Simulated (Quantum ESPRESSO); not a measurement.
Records of electronic-structure calculations.

### Bands by layer and vacuum level of monolayer T-PtSe2, strain -4 %

The cell holds 3 atoms: 2 Se and 1 Pt. Its edges and angles: a = 3.575 Å, b = 3.575 Å, c = 17.531 Å, α = 90.0°, β = 90.0°, γ = 120.0°. It derives from PtSe2. How the cell was made: sheets cut from a layered crystal; 1 sheet; biaxial strain (%): -4.; then relaxed. Regions: L1, 1 atom (1 Se); L2, 1 atom (1 Pt); L3, 1 atom (1 Se). Vacuum lies along c.

```xyz
3
Lattice="3.5750 0.0000 0.0000 -1.7875 3.0961 0.0000 0.0000 0.0000 17.5310" Properties=species:S:1:pos:R:3
Se    0.0000    2.0640   10.1301
Pt    0.0000    0.0000    8.7655
Se    1.7875    1.0320    7.4009
```

```yaml
method: DFT, PBEsol, plane waves, ultrasoft GBRV pseudopotentials, scalar-relativistic
program: Quantum ESPRESSO 7.5
settings_of_one_run: cutoff 544.2 eV, 12×12×1 k-mesh, fd occupations, smearing width 0.02 eV, gbrv-pbesol-1.5, 22 bands, spectral half width 0.05 eV, supercell matrix ([1, 0, 0], [0, 1, 0], [0, 0, 1]), weights of the smooth orbitals' plane-wave coefficients, renormalised
notes: Spin–orbit coupling is left out, which matters for the heavy atoms here. The affinity uses the Kohn–Sham gap, which is too small, so the true affinity is lower and the true ionisation potential usually higher.
ionisation_potential: 5.42 eV
electron_affinity_kohn_sham: 4.25 eV
```

The valence top of monolayer T-PtSe2, strain -4 % lies 5.42 eV below the vacuum and the lowest empty level 4.25 eV. The gap on the path is indirect, from a point between Γ and M to a point between K and Γ.

Measured cost of this study's runs, whether or not they are used above (PtSe2, 3 atoms, cutoff 544.2 eV), on shared hosts:

| program | run | level | k-mesh | hardware | wall time |
| --- | --- | --- | --- | --- | --- |
| Quantum ESPRESSO's pw.x | SCF | PBEsol | 12×12×6 | 4 MPI ranks of Arm Neoverse V2 | 18 s |
| Quantum ESPRESSO's projwfc.x | projections | PBEsol | 12×12×6 | 4 MPI ranks of Arm Neoverse V2 | 1.6 s |
| Quantum ESPRESSO's pw.x | relaxation of atoms | PBEsol+D3(BJ) | 6×6×1 | 4 MPI ranks of Arm Neoverse V2 | 49 s |
| Quantum ESPRESSO's pw.x | SCF | PBEsol | 12×12×1 | 4 MPI ranks of Arm Neoverse V2 | 20 s |
| Quantum ESPRESSO's pp.x and average.x | post-processing | PBEsol | 12×12×1 | 1 thread of Arm Neoverse V2 | 1.9 s |
| Quantum ESPRESSO's pw.x | bands at fixed density | PBEsol | – | 4 MPI ranks of Arm Neoverse V2 | 46 s |

Each time is that of one step. Some steps read the files of earlier runs, which need not all be listed here.

[Logs are printed without paths, hosts, clocks, repeated set-up lines and the standing remarks that a program may print on its own settings, such as how far it seeks lower states.]

[Hosts, paths, dates, database ids (printed as entryN), source tags and the programs' standing remarks are cut or masked in the printed files.]

[Maps of the electrostatic potential energy from the unnamed code leave out the sawtooth potential of an applied field or a dipole correction, so their vacuum need not be flat; work functions include it.]
